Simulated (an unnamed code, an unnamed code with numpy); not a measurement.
# Al2O3: Seebeck coefficient, 600 K against p-type doping, fitted and tested on a withheld row

System: Al2O3, 4 Al and 6 O in the cell, space group Pnnm. Cell as run: a = 4.666, b = 9.664, c = 3.003 Å, angles 90.0, 90.0, 90.0°, 10 atoms. From the study “Carriers in Al2O3”.

Method: DFT PBEsol, scalar-relativistic, plane waves, PAW; PAW set soft_1 (unnamed code). Settings shared by all rows: cutoff 600 eV. Semilocal functionals usually give gaps that are too small, and light masses that are too light along with them.

Boltzmann transport in rigid bands with a constant relaxation time, without phonon drag. Mean of the diagonal.

Results; the value marked ? is withheld:

| p-type doping (cm⁻³) | Seebeck coefficient, 600 K (μV/K) |
| --- | --- |
| 1.000e17 | 963.4 |
| 1.000e18 | 765.0 |
| 3.000e18 | 670.3 |
| 1.000e19 | 566.6 |
| 3.000e19 | 471.8 |
| 1.000e20 | 367.8 |
| 3.000e20 | ? |
| 1.000e21 | 167.0 |

Q: Fit the rows given and predict the Seebeck coefficient, 600 K at p-type doping = 3.000e20 cm⁻³.

**Law.** For a non-degenerate semiconductor the Seebeck coefficient moves by (k/e) ln 10 = 198 μV/K for each decade of carriers, a straight line in log10 n. Only rows with |S| over 200 μV/K (a picked bound, near the onset of degeneracy) and past any maximum of |S| are used. In symbols, S = c0 + c1 log10 n, with Seebeck coefficient, 600 K in μV/K.

**Fit.** Least squares on 6 rows: the means are 18.659 for log10 n and 634.15 for the value; the sums about the means are Sxx = 5.80337 and Sxy = -1152.05. So c1 = Sxy/Sxx = -198.513 and c0 = 634.15 − c1 × 18.659 = 4338.21.

| p-type doping (cm⁻³) | log10 n | computed | fit | computed − fit |
| --- | --- | --- | --- | --- |
| 1.000e17 | 17 | 963.4 | 963.49 | -0.09 |
| 1.000e18 | 18 | 765.0 | 764.98 | 0.02 |
| 3.000e18 | 18.477 | 670.3 | 670.29 | 0.01 |
| 1.000e19 | 19 | 566.6 | 566.46 | 0.14 |
| 3.000e19 | 19.477 | 471.8 | 471.77 | 0.03 |
| 1.000e20 | 20 | 367.8 | 367.95 | -0.15 |

The slope is -199 μV/K a decade, 100 % of the non-degenerate 198.

**Prediction.** At p-type doping = 3.000e20 cm⁻³, log10 n = 20.477, so the law predicts 273.26 μV/K. The computed value is 272.4 μV/K, 0.86 below the prediction (0.3 % of it). The row lies beyond the fitted rows, so this is an extrapolation. The miss is 9.3 times the rms residual of the fit, 0.09.

Wall times in the study that this comes from, which may hold more runs than are used here (unnamed code, PBEsol, Al2O3, 10 atoms, k-mesh 4×2×6, cutoff 600 eV), all on 4 threads of Arm Neoverse V1, shared host:

| run | dense mesh | runs | wall time |
| --- | --- | --- | --- |
| SCF | – | 1 | 4.6 s |
| cell relaxation | – | 2 | 12 to 38 s each |
| SCF, dense-mesh levels and bands, from a saved state | 10×6×14 | 1 | 22 s |
| SCF and states at listed k-points, from a saved state | – | 1 | 12 s |

Each time is that of one step. Some steps read the files of earlier runs, which need not all be listed here.

[Hosts, paths, dates, database ids (printed as entryN), source tags and the programs' standing remarks are cut or masked in the printed files.]
